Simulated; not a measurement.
Some values are withheld and marked by numbers in brackets.

## Bands by layer and vacuum level of the (100) face of bcc Cs (6-atom slab)

The cell holds 6 atoms: 6 Cs. Cell: a = 6.067 Å, b = 6.067 Å, c = 28.168 Å, α = 90.0°, β = 90.0°, γ = 90.0°. It derives from Cs. How the cell was made: stoichiometric; both faces alike.; then relaxed. Regions: L1, 1 atom (1 Cs); L2, 1 atom (1 Cs); L3, 1 atom (1 Cs); rest, 3 atoms (3 Cs). Vacuum lies along c.

- method: DFT, PBEsol, plane-wave PAW, default files, scalar-relativistic
- program: unnamed code
- settings of one run: cutoff 420 eV, 6×6×1 k-mesh, Fermi-Dirac occupations, smearing width 0.05 eV, photon energies (21.2, 100, 150, 1486.7, 8047.8) eV, gaussian fwhm 0.35 eV, lorentzian fwhm at zero 0.05 eV, sample temperature 300 K, light linear, analyser angle 30 deg from the beam (unpolarised) or the polarisation (linear), emission gaussian fwhm 0.2 eV, emission angle 60 deg from the normal, DOS method Gaussian, spectral half width 0.1 eV, supercell matrix ([1, 0, 0], [0, 1, 0], [0, 0, 1]), primitive lattice ([6.067, 0.0, 0.0], [0.0, 6.067, 0.0], [0.0, 0.0, 28.1675]) Å, paw
- cost: 2 runs, 44 s in all on 4 threads of Intel Xeon 6975P-C (Granite Rapids), shared host (the runs of this entry)
- notes: The program’s warnings: gradients without spin orbit and xc potential rough in thin density. Spin–orbit coupling is left out, which matters for the heavy atoms here.
- work function: [1]
- states held at the top: 0.78 eV at X (38 % on each face); 1.26 eV at Γ (38 % on each face); 1.75 eV at M (45 % on each face); 1.77 eV at M (40 % on each face)

Q: Give the missing entries.

[1] work function (Cs): 2.00 eV. The Fermi level of the (100) face of bcc Cs (6-atom slab) lies 2.00 eV below the vacuum.

[Hosts, paths, dates, database ids (printed as entryN), source tags and the programs' standing remarks are cut or masked in the printed files.]

[Maps of the electrostatic potential energy from the program leave out the sawtooth potential of an applied field or a dipole correction, so their vacuum need not be flat; work functions include it.]
